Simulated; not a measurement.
## SiC (P6_3mc): Si_i (6-fold void), q = 0

How does the lattice of SiC (P6_3mc) respond to Si_i (6-fold void) at charge 0, and which states lie at the filling edge? The model is a cell of 108 host atoms with 1 Si put in.

Main program and level: unnamed code; plane-wave PAW DFT, r2SCAN; relaxation and single points of a defect supercell.

## Step 1: Starting point

The cell holds 109 atoms: 55 Si and 54 C. Cell: a = 9.236 Å, b = 9.236 Å, c = 15.108 Å, α = 90.0°, β = 90.0°, γ = 120.0°. It derives from SiC (space group P6_3mc). Nearest the centre at fractional (0.111, 0.222, 0.437): Si109 at 0.00 Å, Si5 at 2.01 Å, Si53 at 2.01 Å, Si17 at 2.01 Å, C8 at 2.01 Å, C56 at 2.01 Å, C20 at 2.01 Å, Si74 at 2.37 Å.

Known beforehand: the electronic dielectric constant, (7.09, 7.09, 7.35), and the static one, (10.43, 10.43, 10.95), computed on the host (DFPT, PBEsol, on the r2SCAN cell), and a cell off the functional's own equilibrium shifts the ionic part.

The cell's shortest repeat is 9.2 Å.

The total moment is held at 2 μB.

## Step 2: Relaxing the atoms, r2SCAN

Random displacements of about 0.05 Å break the site symmetry at the start, so that the relaxation can reach a distorted minimum if there is one. Forces are taken at one point at (¼, ¼, ¼). The moment is locked at 2 μB to get this spin state; other moments, where tried, are runs of their own.

File q0_M2.relax/input.yaml:

```yaml
crystal:
  lattice:
    - [3.07866498, 0.0, 0.0]
    - [-1.53933249, 2.66620208, 0.0]
    - [0.0, 0.0, 15.1078644]
  atoms:
    - { symbol: Si, position: [0.33333333, 0.66666667, 0.8329854] }
    - { symbol: Si, position: [0.66666667, 0.33333333, 0.3329854] }
    - { symbol: Si, position: [0.66666667, 0.33333333, 0.66650102] }
    - { symbol: Si, position: [0.33333333, 0.66666667, 0.16650102] }
    - { symbol: Si, position: [0.0, 0.0, 0.49972248] }
    - { symbol: Si, position: [0.0, 0.0, 0.99972248] }
    - { symbol: C, position: [0.0, 0.0, 0.87436694] }
    - { symbol: C, position: [0.0, 0.0, 0.37436694] }
    - { symbol: C, position: [0.33333333, 0.66666667, 0.70799668] }
    - { symbol: C, position: [0.66666667, 0.33333333, 0.20799668] }
    - { symbol: C, position: [0.66666667, 0.33333333, 0.54152848] }
    - { symbol: C, position: [0.33333333, 0.66666667, 0.04152848] }
  supercell: [3, 3, 1]
  defects:
    - { interstitial: { symbol: Si, position: [0.111111, 0.222222, 0.437048] } }
basis:
  ecutwfc: 500
  xc_grid: 2
hamiltonian:
  xc: r2scan
  pseudopotentials: { kind: paw, paw: { folder: soft_1 } }
kpoints:
  mp_grid: { grid: [1, 1, 1], shift: [0.25, 0.25, 0.25] }
magnetization:
  spin_polarized: true
  initial_magnetization: 2
  spin_locking: { lock_magnetization: hard }
scf:
  occupations: { method: fixed }
  max_iter: 80
output:
  forces: true
  charged_corrections:
    epsilon: [7.09, 7.09, 7.35]
    static_epsilon: [10.43, 10.43, 10.95]
relax:
  f_tol: 0.02
  max_steps: 80
  random_displacement: { amplitude: 0.05, seed: 5212 }
checkpoint:
  write: "../q0_M2.relax.run"
  compress: false
  write_wavefunctions: true
  write_every: 100000
```

Started as:

```bash
$ dft run input.yaml --threads 4 --pin off --max-ram 15073MiB --backend cpu --events-out ev --progress --plain --runs-dir out
```

Numbers of over 12 decimals in the logs are rounded to 6 here.

What it wrote:

```text
[... repeated set-up lines and file paths are left out, and long positions are rounded to six places ...]
Warning: This run holds its total moment fixed (magnetization.spin_locking.lock_magnetization: hard) and mixes its density by anderson or broyden (scf.mixing.algorithm, typed or taken by auto). [...]
Engine: dft, aarch64-unknown-linux-gnu
Pseudopotentials: kind: paw
Pseudopotential: Si, paw, valence charge 4, recommended cutoff 500 eV (meta_gga), soft_1/Si.paw
Pseudopotential: C, paw, valence charge 4, recommended cutoff 500 eV (meta_gga), soft_1/C.paw
Functional definition: r2SCAN
  parameter k0 = 0.174
  parameter k1 = 0.065
  parameter a1 = 4.9479
  exchange = r2scan_x(k0 = k0, k1 = k1, a1 = a1)
  correlation = r2scan_c
Crystal: 109 atoms, lattice volume = 1116.095 Å³
Basis set: ecut = 500 eV, 28399 PW (Γ), exchange–correlation on 144×144×240 points (8 copies of the dense FFT grid, shifted against one another)
Bands: 328, of which v1, the nominal top of the filled ones, is band 218 counted from 1 (217 counted from 0)
Symmetry: 1 space group operations
k-points: 1
Non-local potential: Si, projectors of the file, l = 0: 2, l = 1: 2, l = 2: 1
Non-local potential: C, projectors of the file, l = 0: 2, l = 1: 2, l = 2: 1
PAW form: soft (Blöchl's): semilocal exchange-correlation on the pseudo side does not see the compensation charge
PAW frozen core: Si, regenerated for the run's functional (the file was generated under x = pbe(κ = 0.804, μ = 0.219515), c = pbe(β = 0.066725))
PAW frozen core: C, regenerated for the run's functional (the file was generated under x = pbe(κ = 0.804, μ = 0.219515), c = pbe(β = 0.066725))
PAW one-centre angular grid: Si, 302 points (default); XC on 160 Gauss nodes
PAW one-centre angular grid: C, 302 points (default); XC on 219 of its mesh's 2255 points in the sphere
Initial density: superposition of atomic densities (chi_scale 0.1, normalization cell)
Starting moments: Σ|m| = 2 μB on 109 of 109 sites
Initial wavefunctions: pseudopotential atomic-orbital guess
Functional: x = r2scan, c = r2scan; τ floored in thin density (d = 2e-4 eV/Å³)
SCF iter   1: F=—  HF=-48829.577847 eV  |F-HF|=—  |Δ(HF+E_count)|=         —  Δρ=7.19e-2 (↑7.10e-2 ↓7.19e-2)  dr2=2.84e2  dr2_τ=7.44e0  dr2_m=2.29e-2  M=2.000 μB ∫|m|=2.001 μB  β_m=1.20  ethr=3.10e-3  ⟨swp⟩=5.0  Hψ=2248  notcnv=0  defer=210
preconditioner: auto → Resta (q_TF=auto, 2.333 Å⁻¹)  ε∞=3.9  [insulator: Δε(μ)=0.148 eV  Ē_g=13.735 eV  n_scr=244 (ndim 8)  ℏωp=23.2 eV  f_vac=0.000  ε∞_Penn≈3.9]
spin=Collinear: Resta preconditioning applied to the charge; magnetization (m = ρ↑ − ρ↓) channel mixes plain (no charge-response kernel on spin).
SCF iter   2: F=—  HF=-48773.975964 eV  |F-HF|=—  |Δ(HF+E_count)|=    5.56e1  Δρ=4.16e-2 (↑4.15e-2 ↓4.16e-2)  dr2=9.24e1  dr2_τ=3.84e-1  dr2_m=2.06e-3  M=2.000 μB ∫|m|=2.088 μB  β_m=1.20  ethr=3.10e-3  ⟨swp⟩=3.0  Hψ=1124  notcnv=0  defer=213  κ⁻¹=1.0e0(r=1)
SCF iter   3: F=—  HF=-48756.595870 eV  |F-HF|=—  |Δ(HF+E_count)|=    1.74e1  Δρ=1.57e-2 (↑1.57e-2 ↓1.57e-2)  dr2=7.82e0  dr2_τ=3.42e-2  dr2_m=1.16e-3  M=2.000 μB ∫|m|=2.183 μB  β_m=1.20  ethr=3.10e-3  ⟨swp⟩=3.0  Hψ=1013  notcnv=0  defer=213  κ⁻¹=6.1e-2(r=2)
SCF iter   4: F=—  HF=-48757.281304 eV  |F-HF|=—  |Δ(HF+E_count)|=   6.85e-1  Δρ=1.03e-2 (↑1.03e-2 ↓1.03e-2)  dr2=2.72e0  dr2_τ=1.45e-2  dr2_m=4.67e-4  M=2.000 μB ∫|m|=2.159 μB  β_m=1.20  ethr=1.79e-3  ⟨swp⟩=3.0  Hψ=964  notcnv=0  defer=216  κ⁻¹=4.1e-3(r=3)
SCF iter   5: F=—  HF=-48757.740241 eV  |F-HF|=—  |Δ(HF+E_count)|=   4.59e-1  Δρ=1.65e-3 (↑1.62e-3 ↓1.65e-3)  dr2=2.03e-1  dr2_τ=8.31e-4  dr2_m=6.66e-4  M=2.000 μB ∫|m|=2.124 μB  β_m=1.20  ethr=6.25e-4  ⟨swp⟩=3.5  Hψ=892  notcnv=0  defer=215  κ⁻¹=9.8e-5(r=4)
SCF iter   6: F=—  HF=-48757.741345 eV  |F-HF|=—  |Δ(HF+E_count)|=   1.10e-3  Δρ=8.72e-4 (↑8.72e-4 ↓7.71e-4)  dr2=5.30e-2  dr2_τ=4.90e-4  dr2_m=1.36e-3  M=2.000 μB ∫|m|=2.131 μB  β_m=1.20  ethr=4.65e-5  ⟨swp⟩=4.5  Hψ=898  notcnv=0  defer=216  κ⁻¹=6.3e-5(r=5)
SCF iter   7: F=—  HF=-48757.746895 eV  |F-HF|=—  |Δ(HF+E_count)|=   5.55e-3  Δρ=5.36e-4 (↑5.36e-4 ↓5.00e-4)  dr2=1.65e-2  dr2_τ=5.27e-5  dr2_m=2.12e-4  M=2.000 μB ∫|m|=2.125 μB  β_m=1.20  ethr=1.22e-5  ⟨swp⟩=3.5  Hψ=1005  notcnv=0  defer=216  κ⁻¹=1.3e-5(r=6)
SCF iter   8: F=—  HF=-48757.747964 eV  |F-HF|=—  |Δ(HF+E_count)|=   1.07e-3  Δρ=2.85e-4 (↑2.68e-4 ↓2.85e-4)  dr2=2.50e-3  dr2_τ=1.29e-5  dr2_m=3.51e-5  M=2.000 μB ∫|m|=2.126 μB  β_m=1.20  ethr=3.80e-6  ⟨swp⟩=4.0  Hψ=896  notcnv=0  defer=216  κ⁻¹=5.6e-6(r=7)
SCF iter   9: F=—  HF=-48757.748118 eV  |F-HF|=—  |Δ(HF+E_count)|=   1.54e-4  Δρ=1.75e-4 (↑1.71e-4 ↓1.75e-4)  dr2=9.71e-4  dr2_τ=4.36e-6  dr2_m=3.59e-6  M=2.000 μB ∫|m|=2.126 μB  β_m=1.20  ethr=5.73e-7  ⟨swp⟩=2.0  Hψ=939  notcnv=0  defer=216  κ⁻¹=1.5e-6(r=8)
SCF iter  10: F=—  HF=-48757.748480 eV  |F-HF|=—  |Δ(HF+E_count)|=   3.63e-4  Δρ=3.79e-5 (↑3.79e-5 ↓3.73e-5)  dr2=6.76e-5  dr2_τ=3.93e-7  dr2_m=3.21e-6  M=2.000 μB ∫|m|=2.126 μB  β_m=1.20  ethr=2.23e-7  ⟨swp⟩=2.5  Hψ=884  notcnv=0  defer=216  κ⁻¹=5.9e-7(r=8)
SCF iter  11: F=—  HF=-48757.748503 eV  |F-HF|=—  |Δ(HF+E_count)|=   2.23e-5  Δρ=1.97e-5 (↑1.95e-5 ↓1.97e-5)  dr2=1.77e-5  dr2_τ=6.59e-8  dr2_m=1.45e-7  M=2.000 μB ∫|m|=2.125 μB  β_m=1.20  ethr=1.55e-8  ⟨swp⟩=2.0  Hψ=987  notcnv=0  defer=216  κ⁻¹=1.9e-6(r=8)
SCF iter  12: F=—  HF=-48757.748499 eV  |F-HF|=—  |Δ(HF+E_count)|=   3.11e-6  Δρ=9.63e-6 (↑9.63e-6 ↓9.33e-6)  dr2=4.15e-6  dr2_τ=1.68e-8  dr2_m=9.12e-8  M=2.000 μB ∫|m|=2.125 μB  β_m=1.20  ethr=2.29e-9  ⟨swp⟩=4.0  Hψ=1864  notcnv=0  κ⁻¹=1.4e-6(r=8)
SCF iter  13: F=-48757.748499 eV  HF=-48757.748499 eV  |F-HF|=9.89e-8  |Δ(HF+E_count)|=   1.66e-7  Δρ=5.84e-6 (↑5.81e-6 ↓5.84e-6)  dr2=1.22e-6  dr2_τ=6.51e-9  dr2_m=1.44e-8  M=2.000 μB ∫|m|=2.125 μB  ethr=9.52e-10  ⟨swp⟩=3.5  Hψ=1483  notcnv=0
SCF 1 converged in 13 iterations: F = -48757.748499 eV  dr2 = 1.22e-6
  greatest PAW one-centre occupation: 0.779 electrons in one spin orbital (limit 2), on the Si atom at site 108 (counted from 0), in its partial waves of l = 0
relax step   1: F+E_penalty+E_count = -48757.74849917 eV  Δ(F+E_penalty+E_count) = +0.000e0 eV  max|allowed force component| = 7.406e0 eV/Å  Δτ_max = 0.0000 Å  (13 SCF iters, dr2 threshold 1.00e-5 eV, accepted)
[... the SCF cycles and remarks between the steps are left out from here to the last step ...]
relax step   2: F+E_penalty+E_count = -48762.81916554 eV  Δ(F+E_penalty+E_count) = -5.071e0 eV  max|allowed force component| = 3.160e0 eV/Å  Δτ_max = 0.1268 Å  (9 SCF iters, dr2 threshold 1.00e-4 eV, accepted)
relax step   3: F+E_penalty+E_count = -48764.71986506 eV  Δ(F+E_penalty+E_count) = -1.901e0 eV  max|allowed force component| = 4.983e-1 eV/Å  Δτ_max = 0.2000 Å  (7 SCF iters, dr2 threshold 1.00e-4 eV, accepted)
relax step   4: F+E_penalty+E_count = -48764.80525441 eV  Δ(F+E_penalty+E_count) = -8.539e-2 eV  max|allowed force component| = 4.631e-1 eV/Å  Δτ_max = 0.1223 Å  (8 SCF iters, dr2 threshold 1.55e-5 eV, accepted)
relax step   5: F+E_penalty+E_count = -48764.83516543 eV  Δ(F+E_penalty+E_count) = -2.991e-2 eV  max|allowed force component| = 1.670e-1 eV/Å  Δτ_max = 0.0545 Å  (7 SCF iters, dr2 threshold 1.34e-5 eV, accepted)
relax step   6: F+E_penalty+E_count = -48764.84902772 eV  Δ(F+E_penalty+E_count) = -1.386e-2 eV  max|allowed force component| = 5.692e-2 eV/Å  Δτ_max = 0.0163 Å  (7 SCF iters, dr2 threshold 3.63e-6 eV, accepted)
SCF iter   1: F=—  HF=-48764.849864 eV  |F-HF|=—  |Δ(HF+E_count)|=         —  Δρ=6.68e-5 (↑6.68e-5 ↓6.52e-5)  dr2=2.27e-4  dr2_τ=3.70e-5  dr2_m=1.75e-6  M=2.000 μB ∫|m|=2.109 μB  β_m=1.20  ethr=7.51e-7  ⟨swp⟩=5.0  Hψ=1252  notcnv=0  defer=216
SCF iter   2: F=—  HF=-48764.849876 eV  |F-HF|=—  |Δ(HF+E_count)|=   1.26e-5  Δρ=4.77e-5 (↑4.77e-5 ↓4.71e-5)  dr2=1.11e-4  dr2_τ=1.17e-7  dr2_m=1.14e-7  M=2.000 μB ∫|m|=2.109 μB  β_m=1.20  ethr=5.21e-8  ⟨swp⟩=2.0  Hψ=1108  notcnv=0  defer=216  κ⁻¹=1.0e0(r=1)
SCF iter   3: F=—  HF=-48764.849823 eV  |F-HF|=—  |Δ(HF+E_count)|=   5.35e-5  Δρ=2.29e-5 (↑2.25e-5 ↓2.29e-5)  dr2=2.39e-5  dr2_τ=4.46e-8  dr2_m=2.24e-8  M=2.000 μB ∫|m|=2.109 μB  β_m=1.20  ethr=2.54e-8  ⟨swp⟩=2.0  Hψ=886  notcnv=0  defer=206  κ⁻¹=2.2e-1(r=2)
SCF iter   4: F=—  HF=-48764.849396 eV  |F-HF|=—  |Δ(HF+E_count)|=   4.27e-4  Δρ=9.15e-6 (↑8.77e-6 ↓9.15e-6)  dr2=4.49e-6  dr2_τ=9.36e-9  dr2_m=1.11e-8  M=2.000 μB ∫|m|=2.109 μB  β_m=1.20  ethr=5.49e-9  ⟨swp⟩=2.0  Hψ=832  notcnv=0  defer=206  κ⁻¹=1.5e-2(r=3)
SCF iter   5: F=—  HF=-48764.849396 eV  |F-HF|=—  |Δ(HF+E_count)|=   2.02e-7  Δρ=3.52e-6 (↑3.52e-6 ↓3.40e-6)  dr2=4.59e-7  dr2_τ=1.92e-9  dr2_m=5.78e-9  M=2.000 μB ∫|m|=2.109 μB  β_m=1.20  ethr=1.03e-9  ⟨swp⟩=2.0  Hψ=886  notcnv=0  defer=206  κ⁻¹=1.3e-3(r=4)
SCF iter   6: F=—  HF=-48764.849396 eV  |F-HF|=—  |Δ(HF+E_count)|=   1.27e-7  Δρ=1.95e-6 (↑1.90e-6 ↓1.95e-6)  dr2=1.40e-7  dr2_τ=4.87e-10  dr2_m=1.12e-9  M=2.000 μB ∫|m|=2.109 μB  β_m=1.20  ethr=2.29e-11  ⟨swp⟩=4.5  Hψ=1973  notcnv=0  κ⁻¹=4.9e-4(r=5)
SCF iter   7: F=-48764.849396 eV  HF=-48764.849396 eV  |F-HF|=6.42e-9  |Δ(HF+E_count)|=   3.34e-8  Δρ=8.78e-7 (↑8.58e-7 ↓8.78e-7)  dr2=2.62e-8  dr2_τ=1.15e-10  dr2_m=4.07e-10  M=2.000 μB ∫|m|=2.109 μB  ethr=2.29e-11  ⟨swp⟩=4.0  Hψ=1699  notcnv=0
SCF 7 converged in 7 iterations: F = -48764.849396 eV  dr2 = 2.62e-8
relax step   7: F+E_penalty+E_count = -48764.84939592 eV  Δ(F+E_penalty+E_count) = -3.682e-4 eV  max|allowed force component| = 1.656e-2 eV/Å  Δτ_max = 0.0019 Å  (7 SCF iters, accepted)
NSCF: frozen V_eff on 1 k-points
the band table was solved once a step of the walk had ended and its energy, with any forces and stress, was formed, with the checks that follow a solve (3482 applications of the Hamiltonian). They found nothing against the state; [...]
iter 1 solved again at ethr=6.00e-12 eV; its pass at ethr=3.10e-3 eV (dr2=2.62e-8 eV) is discarded
SCF iter   1: F=—  HF=-48764.849396 eV  |F-HF|=—  |Δ(HF+E_count)|=         —  Δρ=8.78e-7 (↑8.58e-7 ↓8.78e-7)  dr2=2.62e-8  dr2_τ=1.15e-10  dr2_m=4.06e-10  M=2.000 μB ∫|m|=2.109 μB  β_m=1.20  ethr=6.00e-12  ⟨swp⟩=1.0  Hψ=1826  notcnv=0
SCF iter   2: F=-48764.849396 eV  HF=-48764.849396 eV  |F-HF|=5.27e-9  |Δ(HF+E_count)|=   4.33e-9  Δρ=6.45e-7 (↑6.30e-7 ↓6.45e-7)  dr2=1.42e-8  dr2_τ=5.72e-11  dr2_m=2.31e-11  M=2.000 μB ∫|m|=2.109 μB  ethr=6.00e-12  ⟨swp⟩=3.0  Hψ=1103  notcnv=0
SCF 8 converged in 2 iterations: F = -48764.849396 eV  dr2 = 1.42e-8
NSCF: frozen V_eff on 1 k-points
the band table was solved once a step of the walk had ended and its energy, with any forces and stress, was formed, with the checks that follow a solve (2139 applications of the Hamiltonian). They found nothing against the state; [...]
SCF converged after 2 iterations
Stability not checked: this state was not tested for a lower state beside it, because the mixer in use, unlike msr1, does not test its closes by its own steps (another_mixer; see scf.mixing.algorithm and scf.lower_state_search)
Magnetization: 2.0000 μB (219.0000 up, 217.0000 down)
Absolute magnetization: 2.1144 μB (∫|ρ↑−ρ↓|, with the PAW one-centre terms)
Spin contamination: 0.0037 ħ² per cell (⟨S²⟩ above its minimum at these occupations)
Per-site moments (μB) at R_I (Å): [(0.000826566, 0.774352), (0.012968, 0.747506), (0.00123021, 0.773898), [... 106 left out ...]
Free energy (F): -48764.849396 eV
Harris-Foulkes:  -48764.849396 eV  (|F-HF|=5.27e-9)
Internal energy: -48764.849396 eV  (E = F + TS)
E sigma→0 (E₀):  -48764.849396 eV
Fermi energy:    12.147943 (↑ 12.147943, ↓ 10.705090) eV
--- Per-component energies (eV) ---
  E_band       = 1435.370621
  E_kinetic    = 7281.204873
  E_local      = -5094.591595  (includes V_loc(G=0)·N_el)
  E_nonlocal   = 2404.366820
  E_hartree    = 1740.494527
  E_xc         = -5540.931900
  E_vxc        = -6429.450446  (∫ρ·V_xc dr)
  E_paw        = -33993.220568  (= ΣΔE_a)
  E_vpaw       = -506.855216  (= ΣTr[D̂ρ^β])
  E_aug_tail   = 0.000813  (compensation charges beyond the density's cutoff)
  E_vtau       = 299.706147  (kinetic-family band-sum trace: ∫τ·v_τ [+ j·A + Jᵃ·Aᵃ] dr)
  E_ewald      = -15556.630756
  E_core_change = -5.541610  (= ΣΔE_core)
  E_smearing   = -0.000000  (= −TS)
  E_closure    = -0.000000  (closes the sum)
  Σ components = -48764.849396   (vs F -48764.849396, Δ=0.00e0)
--- Forces (eV/Å), atoms counted from 1 ---
  atom   1  Si    -0.00017405    -0.00050908    -0.00208281
  atom   2  Si     0.00447983     0.00241919    -0.00356789
  [... 2 atoms left out ...]
  atom   5  Si     0.00206794    -0.00237834    -0.00604816
  [... 2 atoms left out ...]
  atom   8  C     -0.00738059     0.00768850    -0.00928526
  [... 5 atoms left out ...]
  atom  14  Si     0.01608570     0.00823917    -0.00397030
  [... 2 atoms left out ...]
  atom  17  Si    -0.00274392     0.00301804    -0.00319428
  [... 2 atoms left out ...]
  atom  20  C      0.00779721    -0.00633930    -0.00430830
  [... 32 atoms left out ...]
  atom  53  Si    -0.00484183    -0.00249016    -0.00500885
  [... 2 atoms left out ...]
  atom  56  C     -0.00786033    -0.00037844    -0.01321057
  [... 17 atoms left out ...]
  atom  74  Si     0.00184371    -0.01561534    -0.00389227
  [... 34 atoms left out ...]
  atom 109  Si    -0.00361806     0.00535625     0.01636394
  max |Σ_I F_I| component: 1.92e-2 eV/Å
--- Band table (eV) ---
  k-point 0 ↑: bands = ["-7.1782", "-6.2315", "-6.0317", "-5.9196", [... 320 left out ...] "18.2708", "18.2835", "18.3078", "18.3477"]
  k-point 0 ↓: bands = ["-7.0902", "-6.1923", "-6.0027", "-5.8767", [... 320 left out ...] "18.3045", "18.3202", "18.3427", "18.3892"]
--- Relaxed structure (7 steps of the walk, 7 accepted, 0 SCFs on fresh bases) ---
  F+E_penalty+E_count = -48764.84939592 eV   max|allowed force component| = 1.656e-2 eV/Å
  atoms:
    - { symbol: Si, position: [0.112182, 0.221398, 0.834261] }
    - { symbol: Si, position: [0.232047, 0.101787, 0.323660] }
    [... 2 atoms left out ...]
    - { symbol: Si, position: [-0.001500, 0.000579, 0.507506] }
    [... 2 atoms left out ...]
    - { symbol: C, position: [-0.001532, 0.001247, 0.372950] }
    [... 5 atoms left out ...]
    - { symbol: Si, position: [0.232411, 0.467999, 0.323434] }
    [... 2 atoms left out ...]
    - { symbol: Si, position: [-0.000604, 0.334197, 0.507878] }
    [... 2 atoms left out ...]
    - { symbol: C, position: [-0.001591, 0.335784, 0.373373] }
    [... 32 atoms left out ...]
    - { symbol: Si, position: [0.332590, 0.334743, 0.507488] }
    [... 2 atoms left out ...]
    - { symbol: C, position: [0.332335, 0.335154, 0.373015] }
    [... 17 atoms left out ...]
    - { symbol: Si, position: [0.865647, 0.101261, 0.323423] }
    [... 34 atoms left out ...]
    - { symbol: Si, position: [0.109637, 0.223880, 0.408370] }
```

Wall time 8.3 min (4 threads of Arm Neoverse V2, shared host); peak memory 5.3 GiB.

The steps of the relaxation:

| step | energy less that of the first step (eV) | largest force component (eV/Å) |
| --- | --- | --- |
| 1 | 0.0000 | 7.4062 |
| 2 | -5.0707 | 3.1598 |
| 3 | -6.9714 | 0.4983 |
| 4 | -7.0568 | 0.4631 |
| 5 | -7.0867 | 0.1670 |
| 6 | -7.1005 | 0.0569 |
| 7 | -7.1009 | 0.0166 |

The atoms that moved most (Å, from the sites as typed, ahead of the random displacement, the mean shift of all atoms taken out):

```
 atom      dx      dy      dz  length
Si109  -0.020   0.012  -0.434   0.435
 Si14  -0.013   0.187  -0.145   0.237
 Si74  -0.168  -0.080  -0.145   0.236
  Si2   0.135  -0.076  -0.142   0.210
 Si17  -0.008   0.005   0.122   0.123
  Si5  -0.015   0.003   0.117   0.118
 Si53  -0.012   0.010   0.116   0.117
  C23  -0.008   0.059   0.077   0.098
```

The largest force component ends at 0.0166 eV/Å, within the tolerance of 0.02 eV/Å. The energy fell by 7.10 eV, counted from the randomly displaced start.

Neighbours of Si109 at the end:

| atom | distance (Å) |
| --- | --- |
| C8 | 1.859 |
| C56 | 1.860 |
| C20 | 1.861 |
| Si17 | 2.318 |
| Si53 | 2.329 |
| Si5 | 2.331 |
| Si74 | 2.336 |
| Si14 | 2.337 |
| Si2 | 2.337 |

(Continued in part 2 of 2.)

[Logs are printed without paths, hosts, clocks, repeated set-up lines and the standing remarks that a program may print on its own settings, such as how far it seeks lower states.]

[Hosts, paths, dates, database ids (printed as entryN), source tags and the programs' standing remarks are cut or masked in the printed files.]

[A defect's name tells the site on which it was built; relaxed atoms can leave that site.]

[For some hosts the program warned that the k-mesh of the response run may be too coarse for force constants and the static dielectric constant; such warnings are not shown here.]
